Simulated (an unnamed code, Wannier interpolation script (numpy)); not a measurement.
**Strain and the Hall conductivities of MnAu**

How sensitive is the Hall response of MnAu to the lattice?

Calculated with the unnamed code; PBE, plane waves, spinors with spin–orbit coupling; Wannier interpolation.

### 1. Set-up

It takes space group Pm-3m (No. 221, cubic). Conventional cell: a = 3.208 Å, b = 3.208 Å, c = 3.208 Å, α = 90.00°, β = 90.00°, γ = 90.00°. Nearest to Mn lie 8 Au at 2.78 Å. Au has 8 Mn at 2.78 Å nearest. Farther neighbours are not listed.

The cell is taken from the Materials Project. The cell comes from a database of computed structures and need not be a phase that has been made.

### 2. Self-consistent run, the unnamed code

Without spin–orbit coupling the anomalous Hall conductivity of a collinear magnet vanishes, so the run uses two-component states. It also sets the energy scale for the windows of the Wannier step. With the coupling on, the direction of the moments lowers the symmetry and decides which components may be finite. A path through the zone is solved too, as a test for the model.

Starting order: parallel moments, majority spin along (0.00, 0.00, 1.00).

input.yaml reads:

```yaml
crystal:
  lattice:
    - [3.20775807, 0.0, 0.0]
    - [0.0, 3.20775807, 0.0]
    - [0.0, 0.0, 3.20775807]
  atoms:
    - { symbol: Mn, position: [0.5, 0.5, 0.5], spin: 3.5, spin_axis: [0.0, 0.0, 1.0] }
    - { symbol: Au, position: [0.0, 0.0, 0.0] }
kpoints:
  mp_grid: { grid: [7, 7, 7] }
  band_path:
    path:
      - [0.0, 0.0, 0.0]
      - [0.0, 0.5, 0.0]
      - [0.5, 0.5, 0.0]
      - [0.0, 0.0, 0.0]
      - [0.5, 0.5, 0.5]
      - [0.0, 0.5, 0.0]
    npoints: 15
scf:
  occupations: { method: fermi_dirac, width: 0.05 }
  n_extra_bands: 20
  max_iter: 120
hamiltonian:
  xc: pbe
  pseudopotentials: { kind: nc_fr }
magnetization:
  noncollinear: true
  spin_orbit: true
basis:
  ecutwfc: 1040.0
output:
  write_bands: true
  eigenvalues: true
checkpoint:
  write: ck
```

The run is started by

```console
dft run input.yaml --threads 2 --pin off --max-ram 5120MiB --backend cpu --events-out ev --progress --plain --runs-dir out
```

Numbers of over 12 decimals in the logs are rounded to 6 here.

The program printed:

```text
Warning: basis.ecutwfc = 1040 eV is below the records' recommended 1306.14654 eV, and the density's cutoff is lower with it unless basis.ecutrho_ratio is high enough to keep the records' density cutoff: compare with a run at a higher cutoff
scf.n_extra_bands = 20 over 34 filled bands (N_el = 34.0): the run solves 54 bands
Engine: dft, aarch64-unknown-linux-gnu
Pseudopotentials: kind: nc_fr
[...]
k-point 0: bands = [... 30 lower, 15.7248, 15.8658, 15.9656, 18.5048, 18.5066, 19.4390, 19.4930, 19.5423, ... 16 higher]
  k-point 1: bands = [... 30 lower, 15.4505, 15.6790, 15.7527, 18.3539, 18.4912, 19.0623, 19.2094, 19.4166, ... 16 higher]
  k-point 2: bands = [... 30 lower, 15.1144, 15.2066, 15.4600, 17.8443, 17.9954, 18.3759, 18.6549, 18.8286, ... 16 higher]
  k-point 39: bands = [... 30 lower, 15.3461, 15.6700, 16.5600, 16.7628, 19.7559, 19.7567, 19.7978, 21.0631, ... 16 higher]
[key lines of the parts left out:]
SCF converged after 12 iterations
Magnetization: |M| = 4.3100 μB,  M = (-0.0000, -0.0000, +4.3100) μB
Free energy (F): -6982.771656 eV
Fermi energy:    17.538237 eV
```

The job ended after 58 s (2 threads of Arm Neoverse V2, shared host; peak memory 0.7 GiB).

Numbers from this step:

- Fermi energy: 17.54 eV
- magnetization: 4.310 μB

The run ends ferromagnetic, in the typed pattern.

The cutoff lies under the one recommended for these potentials, to save time; total energies need not be converged at it.

### 3. Overlaps and projections

Hall sums need up to millions of k-points, far too many to solve directly. Wannier functions carry the Hamiltonian from a coarse mesh to any point. States in the frozen window are kept exactly on the mesh, and the wide outer window gives the s and p orbitals states to project on.

Trial orbitals: Mn 4s, Mn 4p, Mn 3d, Au 6s, Au 6p and Au 5d (36 spinor functions). The windows are counted from the Fermi energy of the run before: outer to 38.4 eV above it, frozen to 3.0 eV.

input.yaml, the sections that differ from step 2:

```yaml
kpoints:
  mp_grid: { grid: [7, 7, 7] }
checkpoint:
  read: ck
  post_process_only: true
output:
  wannier:
    kmesh: [4, 4, 4]
    projections:
      - { species: Mn, l: s, shell: 4 }
      - { species: Mn, l: p, shell: 4 }
      - { species: Mn, l: d, shell: 3 }
      - { species: Au, l: s, shell: 6 }
      - { species: Au, l: p, shell: 6 }
      - { species: Au, l: d, shell: 5 }
    seedname: w
    disentanglement: { window: [8.08, 55.92], frozen_window: [8.08, 20.54] }
# crystal, scf, hamiltonian, magnetization, basis: as in step 2
```

The program printed:

```text
[...]
Mn: the file doesn't list 4p, so it is added from the neutral free atom
Au: the file doesn't list 6p, so it is added from the neutral free atom
[...]
Crystal: 2 atoms, lattice volume = 33.007 Å³
Basis set: ecut = 1040 eV, 2517 PW (Γ)
Bands: 54, of which v1, the nominal top of the filled ones, is band 34 counted from 1 (33 counted from 0)
Symmetry: 8 space group operations + 8 with time reversal
[...]
--- Band table (eV; the first three rows and the last of 40) ---
  k-point 0: bands = [... 30 lower, 15.7248, 15.8658, 15.9656, 18.5048, 18.5066, 19.4390, 19.4930, 19.5423, ... 16 higher]
  k-point 1: bands = [... 30 lower, 15.4505, 15.6790, 15.7527, 18.3539, 18.4912, 19.0623, 19.2094, 19.4166, ... 16 higher]
  k-point 2: bands = [... 30 lower, 15.1144, 15.2066, 15.4600, 17.8443, 17.9954, 18.3759, 18.6549, 18.8286, ... 16 higher]
  k-point 39: bands = [... 30 lower, 15.3461, 15.6700, 16.5600, 16.7628, 19.7559, 19.7567, 19.7978, 21.0631, ... 16 higher]
[key lines of the parts left out:]
Magnetization: |M| = 4.3100 μB,  M = (-0.0000, +0.0000, +4.3100) μB
Free energy (F): -6982.771656 eV
Fermi energy:    17.538237 eV
```

Wall time 1.9 min (2 threads); peak memory 1 GiB.

The run warns that some states missed the solver's threshold; the test on the path below shows whether that reached the model.

The run wrote the overlaps, projections and energies for the next step.

### 4. Interpolation on dense meshes

The Berry curvature peaks sharply where spin–orbit coupling splits states near the Fermi energy, so the sum is repeated on finer meshes, and a temperature smooths the occupation step.

A script picks the subspace from the projections, lowers the spread by a short descent, and takes spin and orbital operators from the orthonormalised projections. Pairs of states closer than 0.02 eV are damped in the spin and orbital sums (the key broadening serves the optics alone). Meshes are rounded to multiples of the Wannier mesh, and the results are averaged over the point group, which imposes its zeros and equalities. The tops of the windows are set anew from the energies on the Wannier mesh. Vectors are given as (σ_yz, σ_zx, σ_xy). The axis is that of the majority spin, which the programs print as a positive magnetization (up less down electrons); the magnetic moment of electrons points against their spin, so papers that count along it give the other sign.

berry.in reads:

```
seed = w
model = projections
fermi_energy = 17.53824
temperature = 300
threads = 2
electrons = 18
moments = -0.000 0.000 3.770  -0.000 0.000 0.159
meshes = 16 16 16  36 36 36  56 56 56
reduce_mesh = true
outer_window = 8.08 55.73
frozen_window = 8.08 20.54
subspace_iterations = 15
spread_steps = 150
start = atomic
broadening = 0.2
plane = -0.0 -0.5 -0.5  0 1 0  0 0 1
plane_points = 61
node_window = 0.2
node_mesh = 14
tight_binding_limit = true
bands_file = bands.tsv
path = 0 0 0  0 0.5 0  0.5 0.5 0  0 0 0  0.5 0.5 0.5  0 0.5 0
check_window = 1.5
```

The run is started by

```console
python berry.py berry.in
```

The program printed:

```text
Wannier interpolation of Berry-phase quantities

 bands 89, functions 36, k-points 64 (4 4 4), neighbours 6
 states in the outer window: 64 to 72; frozen: 20 to 25
 subspace: Omega_I = 25.3598 A^2 after 15 iterations; least singular value of the projections 8.34e-02; spread descent 30 steps; share on the trial orbitals 0.9874
 total spread 41.2767 A^2
   n      centre (A)                     spread (A^2)
   1    1.6039    1.6039    1.6039     1.4802
   2    1.6039    1.6039    1.6039     1.4753
   3    1.6039    1.6039    1.6039     1.7284
   4    1.6039    1.6039    1.6039     1.8356
   5    1.6039    1.6039    1.6039     1.7284
   6    1.6039    1.6039    1.6039     1.8358
[...]
sums are averaged over 16 operations of the point group (8 with time reversal)
 Fermi level of the model for 18 electrons at 300 K: 17.5628 eV (+25 meV from the typed one)

 bands on the path within 1.5 eV of the Fermi level: miss against the run's own, r.m.s. 22.5 meV, largest 252 meV (568 levels)
 model ready after 8 s

 anomalous Hall conductivity at the Fermi level (S/cm)
   mesh            T = 0: yz          zx          xy    |  T: yz          zx          xy       seconds   points summed
   16   16   16          0.0         0.0      -185.7  |         0.0         0.0      -187.6       4.8      4096
   36   36   36          0.0         0.0       -51.5  |         0.0         0.0      -185.4       5.6      4800
   56   56   56          0.0         0.0      -215.6  |         0.0         0.0      -215.3      21.1     18432
 mesh 16 16 16: spin Hall z:xy x:yz y:zx      44.0     257.7    -102.4; orbital     837.9     994.0     876.8; Nernst   0.000   0.000   0.340
 mesh 36 36 36: spin Hall z:xy x:yz y:zx      88.1     257.6    -119.0; orbital     869.3     951.7     813.9; Nernst   0.000   0.000  -0.141
 mesh 56 56 56: spin Hall z:xy x:yz y:zx     109.5     185.0    -127.0; orbital     852.9     911.5     803.2; Nernst   0.000   0.000  -0.431
 without the off-diagonal position elements, mesh 36 36 36, at T:         0.0         0.0      -169.6
 largest part removed by the averaging on the shifted mesh 16 16 16 (noise of model and mesh): ahc 55, shc 92, ohc 137

 at the Fermi level, T = 300 K: states below 18.004, density of states 0.996 /eV a cell
 anomalous Nernst conductivity yz zx xy (A/(m K)):     0.000     0.000    -0.431
 plasma energies xx yy zz (eV):    6.564    6.564    6.584
 spin moment of the model (muB):    0.000    0.000    4.182
 orbital moment about the atoms (muB):   0.0000   0.0000   0.0330
 spin Hall conductivity ((hbar/e) S/cm); rows current, columns field
   x         0.0        0.0        0.0
             0.0        0.0      185.0
             0.0      127.0        0.0
   y         0.0        0.0     -185.0
             0.0        0.0        0.0
          -127.0        0.0        0.0
   z         0.0      109.5        0.0
          -109.5        0.0        0.0
             0.0        0.0        0.0
 orbital (atom-centred) Hall conductivity ((hbar/e) S/cm); rows current, columns field
   x         0.0        0.0        0.0
             0.0        0.0      911.5
             0.0     -803.2        0.0
   y         0.0        0.0     -911.5
             0.0        0.0        0.0
           803.2        0.0        0.0
   z         0.0      852.9        0.0
          -852.9        0.0        0.0
             0.0        0.0        0.0
[...]
curvature map on 61 x 61 points: largest |Omega| x y z (A^2)        0.0       23.4       37.0

 touching points of neighbouring bands within 0.2 eV: 18 found (4 s; the search isn't exhaustive)
    k (fractional)              lower band  E-EF (eV)  Chern number
   0.3819   0.3819   0.2555       18      -0.102 line or unresolved
   0.3368   0.3368   0.3556       18      -0.063 line or unresolved
  -0.2685  -0.2757   0.5000       18       0.172 line or unresolved
  -0.4134  -0.3998   0.0000       19      -0.030 line or unresolved
   0.3368   0.3368  -0.3556       18      -0.063 line or unresolved
  -0.3819   0.3819   0.2555       18      -0.102 line or unresolved
   0.3819  -0.3819   0.2555       18      -0.102 line or unresolved
   0.3368  -0.3368   0.3556       18      -0.063 line or unresolved
  -0.3368   0.3368   0.3556       18      -0.063 line or unresolved
  -0.3819  -0.3819  -0.2555       18      -0.102 line or unresolved
   0.3626   0.1650  -0.5000       18       0.005 line or unresolved
   0.1650   0.3626  -0.5000       18       0.005 line or unresolved
  -0.3368  -0.3368  -0.3556       18      -0.063 line or unresolved
   0.3819   0.3819  -0.2555       18      -0.102 line or unresolved
  -0.4128   0.3856   0.0000       19       0.049 line or unresolved
   0.3856  -0.4128   0.0000       19       0.049 line or unresolved
  -0.3487  -0.1835  -0.5000       18       0.060 line or unresolved
  -0.1835  -0.3487  -0.5000       18       0.060 line or unresolved

 done after 51 s
```

Elapsed: 51 s, on 2 threads; peak memory 0.32 GiB.

Counting electrons on the dense mesh moves the Fermi energy by +25 meV from the typed one; the mesh and smearing of the self-consistent run and the miss of the model all enter. All sums of the script use the moved value.

The model follows the run's bands within 1.5 eV of the Fermi energy to 23 meV r.m.s. and 252 meV at worst, inside the 50 and 400 meV that were set as limits.

On the meshes from coarse to fine the Hall conductivity along the spin axis at 300 K reads -188, -185 and -215 S/cm. The last step changes it by about 14 %, so the sum is not converged.

On the meshes from coarse to fine the spin Hall component z:xy at 300 K reads 44, 88 and 110 (hbar/e) S/cm. The last step changes it by about 20 %, so the sum is not converged.

T = 300 K, mesh [56, 56, 56]. Table of anomalous Hall conductivity, xy by shift of the Fermi energy, zero at the neutral filling:

| shift of the Fermi energy (eV) | anomalous Hall conductivity, xy (S/cm) |
| --- | --- |
| -1.50 | 185 |
| -1.35 | 539 |
| -1.20 | 335 |
| -1.05 | -26.5 |
| -0.95 | -55 |
| -0.80 | -202 |
| -0.65 | -262 |
| -0.50 | -334 |
| -0.35 | -399 |
| -0.20 | -337 |
| -0.05 | -253 |
| 0.00 | -215 |
| 0.05 | -182 |
| 0.20 | -176 |
| 0.35 | -291 |
| 0.50 | -295 |
| 0.65 | -289 |
| 0.80 | -374 |
| 0.95 | 50 |
| 1.05 | 242 |
| 1.20 | 130 |
| 1.35 | 1878 |
| 1.50 | 33 |

T = 300 K, mesh [56, 56, 56]. The spin Hall conductivity, z:xy by shift of the Fermi energy, zero at the neutral filling:

shift of the Fermi energy (eV), spin Hall conductivity, z:xy ((hbar/e) S/cm) and a bar from the least value:
```
    -1.50        536 ##############################
    -1.40        472 ###########################
    -1.30        437 #########################
    -1.20        384 #######################
    -1.10        391 #######################
    -1.00        441 #########################
    -0.90        432 #########################
    -0.80        371 ######################
    -0.65        304 ###################
    -0.55        257 ################
    -0.45        210 ##############
    -0.35        174 ############
    -0.25        144 ###########
    -0.15        127 ##########
    -0.05        107 #########
     0.00        110 #########
     0.05        110 #########
     0.15        141 ###########
     0.25        238 ###############
     0.35        282 ##################
     0.45        289 ##################
     0.55        235 ###############
     0.65        144 ###########
     0.80        -78 
     0.90        -44 ##
     1.00         13 ####
     1.10         53 ######
     1.20         30 #####
     1.30          0 ####
     1.40          6 ####
     1.50          1 ####
```

### 5. SCF on spinors, the unnamed code

The cell is changed (axial strain +0.040, counted from the unstrained cell), and the chain is run anew.

Starting order: parallel moments, majority spin along (0.00, 0.00, 1.00).

The cell differs from the one that the last finished run ended in (a 3.208 → 3.145 Å, b 3.208 → 3.145 Å, c 3.208 → 3.336 Å).

input.yaml, the sections that differ from step 3:

```yaml
crystal:
  lattice:
    - [3.14546558, 0.0, 0.0]
    - [0.0, 3.14546558, 0.0]
    - [0.0, 0.0, 3.33606839]
  atoms:
    - { symbol: Mn, position: [0.5, 0.5, 0.5], spin: 3.5, spin_axis: [0.0, 0.0, 1.0] }
    - { symbol: Au, position: [0.0, 0.0, 0.0] }
kpoints:
  mp_grid: { grid: [7, 7, 6] }
  band_path:
    path:
      - [0.0, 0.0, 0.0]
      - [0.0, 0.5, 0.0]
      - [0.5, 0.5, 0.0]
      - [0.0, 0.0, 0.0]
      - [0.0, 0.0, 0.5]
      - [0.0, 0.5, 0.5]
    npoints: 15
output:
  write_bands: true
  eigenvalues: true
checkpoint:
  write: ck
# scf, hamiltonian, magnetization, basis: as in step 3
```

The run is started by

```console
dft run input.yaml --threads 2 --pin off --max-ram 5120MiB --backend cpu --events-out ev --progress --plain --runs-dir out
```

The program printed:

```text
[...]
Crystal: 2 atoms, lattice volume = 33.007 Å³
Basis set: ecut = 1040 eV, 2493 PW (Γ)
Bands: 54, of which v1, the nominal top of the filled ones, is band 34 counted from 1 (33 counted from 0)
Symmetry: 8 space group operations + 8 with time reversal
[...]
k-points: 40 of 294 (time reversal used)
[...]
k-point 0: bands = [... 30 lower, 15.8356, 15.8840, 16.0754, 18.3450, 18.5966, 19.3977, 19.4592, 19.5058, ... 16 higher]
  k-point 1: bands = [... 30 lower, 15.5125, 15.7391, 15.7511, 18.1518, 18.4184, 18.9700, 19.1323, 19.3709, ... 16 higher]
  k-point 2: bands = [... 30 lower, 15.1341, 15.2045, 15.4466, 16.7913, 17.1918, 17.7517, 18.4610, 18.5797, ... 16 higher]
  k-point 39: bands = [... 30 lower, 15.4823, 15.8816, 16.2263, 16.7037, 19.7165, 19.8044, 20.1330, 20.9650, ... 16 higher]
[key lines of the parts left out:]
SCF converged after 12 iterations
Magnetization: |M| = 4.0789 μB,  M = (-0.0000, +0.0000, +4.0789) μB
Free energy (F): -6982.754901 eV
Fermi energy:    17.520726 eV
```

The job ended after 58 s (2 threads; peak memory 0.71 GiB; 1.9 min of CPU time).

Read from the output:

```yaml
fermi_energy: 17.52 eV
magnetization: 4.079 μB
```

The run ends ferromagnetic, in the typed pattern.

### 6. Overlaps and projections

The Wannier step is made anew for this run.

Trial orbitals: Mn 4s, Mn 4p, Mn 3d, Au 6s, Au 6p and Au 5d (36 spinor functions). The windows are counted from the Fermi energy of the run before: outer to 38.4 eV above it, frozen to 3.0 eV.

input.yaml, the sections that differ from step 5:

```yaml
kpoints:
  mp_grid: { grid: [7, 7, 6] }
checkpoint:
  read: ck
  post_process_only: true
output:
  wannier:
    kmesh: [4, 4, 4]
    projections:
      - { species: Mn, l: s, shell: 4 }
      - { species: Mn, l: p, shell: 4 }
      - { species: Mn, l: d, shell: 3 }
      - { species: Au, l: s, shell: 6 }
      - { species: Au, l: p, shell: 6 }
      - { species: Au, l: d, shell: 5 }
    seedname: w
    disentanglement: { window: [8.11, 55.9], frozen_window: [8.11, 20.52] }
# crystal, scf, hamiltonian, magnetization, basis: as in step 5
```

The program printed:

```text
[...]
Mn: the file doesn't list 4p, so it is added from the neutral free atom
Au: the file doesn't list 6p, so it is added from the neutral free atom
[...]
Crystal: 2 atoms, lattice volume = 33.007 Å³
Basis set: ecut = 1040 eV, 2493 PW (Γ)
Bands: 54, of which v1, the nominal top of the filled ones, is band 34 counted from 1 (33 counted from 0)
Symmetry: 8 space group operations + 8 with time reversal
[...]
--- Band table (eV; the first three rows and the last of 40) ---
  k-point 0: bands = [... 30 lower, 15.8356, 15.8840, 16.0754, 18.3450, 18.5966, 19.3977, 19.4592, 19.5058, ... 16 higher]
  k-point 1: bands = [... 30 lower, 15.5125, 15.7391, 15.7511, 18.1518, 18.4184, 18.9700, 19.1323, 19.3709, ... 16 higher]
  k-point 2: bands = [... 30 lower, 15.1341, 15.2045, 15.4466, 16.7913, 17.1918, 17.7517, 18.4610, 18.5797, ... 16 higher]
  k-point 39: bands = [... 30 lower, 15.4823, 15.8816, 16.2263, 16.7037, 19.7165, 19.8044, 20.1330, 20.9650, ... 16 higher]
[key lines of the parts left out:]
Magnetization: |M| = 4.0789 μB,  M = (-0.0000, +0.0000, +4.0789) μB
Free energy (F): -6982.754901 eV
Fermi energy:    17.520726 eV
```

It took 1.9 min on 2 threads; peak memory 1 GiB.

The run warns that some states missed the solver's threshold; the test on the path below shows whether that reached the model.

The run wrote the overlaps, projections and energies for the next step.

[end of part 1 of 2]

[Logs and program files are shortened in this print: banners, set-up blocks, solver, clock and traceback lines can be left out without a mark of their own.]

[Logs are printed without paths, hosts, clocks, repeated set-up lines and the standing remarks that a program may print on its own settings, such as how far it seeks lower states.]

[Hosts, paths, dates, database ids (printed as entryN), source tags and the programs' standing remarks are cut or masked in the printed files.]

[Where a cell is said to come from a database of computed structures, the database is the Materials Project.]

[Lattice constants of own cells that a recipe calls measured were typed without a cited source.]
